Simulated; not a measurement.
# HfO2 (Fm-3m): ε0 along the axis against strain, fitted and tested on a withheld row

System: HfO2 (Fm-3m), 2 O and 1 Hf in the cell. From the study “HfO2 (Fm-3m): modes against biaxial strain in the (111) plane”.

Method: DFT PBEsol, scalar-relativistic, plane waves, PAW; PAW set soft_1. Settings shared by all rows: cutoff 420 eV. Spin-orbit coupling is left out, which can matter for the heavy elements here. The PAW files were made for PBE; the program adapts parts of them to the functional of the run, but their partial waves stay those of PBE, an approximation that was not tested in this session. Only the zone centre was solved, so an instability at another wavevector cannot show here.

Stress is positive in compression; energies are extrapolated to zero smearing, and E0 is that at rest; the axis is the normal of the plane; the edges not held and the atoms are relaxed in each cell.

Results; the value marked ? is withheld:

```
strain (%)  ε0 along the axis
        -4              45.43
        -3              42.78
        -2                  ?
        -1              38.56
         0              36.70
         1              34.89
         2              33.15
         3              31.47
         4              29.88
```

Q: Fit the rows given and predict the ε0 along the axis at strain = -2 %.

**Law.** No simple law fixes how ε0 follows the strain; it is smooth while the state stays the same, so a cubic is fitted. In symbols, ε0 = c0 + c1 x + c2 x² + c3 x³, x in %.

**Fit.** Least squares on 8 rows gives c0 = 36.6486, c1 = -1.8257, c2 = 0.06037 and c3 = -0.0072833.

```
strain (%)  computed     fit  computed − fit
        -4     45.43  45.383           0.047
        -3     42.78  42.866          -0.086
        -1     38.56  38.542           0.018
         0     36.70  36.649           0.051
         1     34.89  34.876           0.014
         2     33.15  33.180          -0.030
         3     31.47  31.518          -0.048
         4     29.88  29.846           0.034
```

At zero strain ε0 changes by -4.98 % for each percent of strain.

**Prediction.** At strain = -2 % the law predicts 40.600. The computed value is 40.56, 0.040 below the prediction (0.1 % of it). The row lies between fitted rows, so this is an interpolation. The miss is about equal to the rms residual of the fit, 0.046.

Wall times in the study that this comes from, which may hold more runs than are used here (PBEsol, HfO2, 3 atoms, cutoff 420 eV), all on 4 threads of Intel Xeon Platinum 8559C (Emerald Rapids), shared host:

| run | k-mesh | runs | wall time |
| --- | --- | --- | --- |
| cell relaxation | 6×6×6 | 1 | 1.1 s |
| cell relaxation | 8×8×8 | 10 | 0.99 to 5 s each |
| DFPT phonons | 8×8×8 | 9 | 7.7 to 12 s each |

[Logs are printed without paths, hosts, clocks, repeated set-up lines and the standing remarks that a program may print on its own settings, such as how far it seeks lower states.]

[Hosts, paths, dates, database ids (printed as entryN), source tags and the programs' standing remarks are cut or masked in the printed files.]
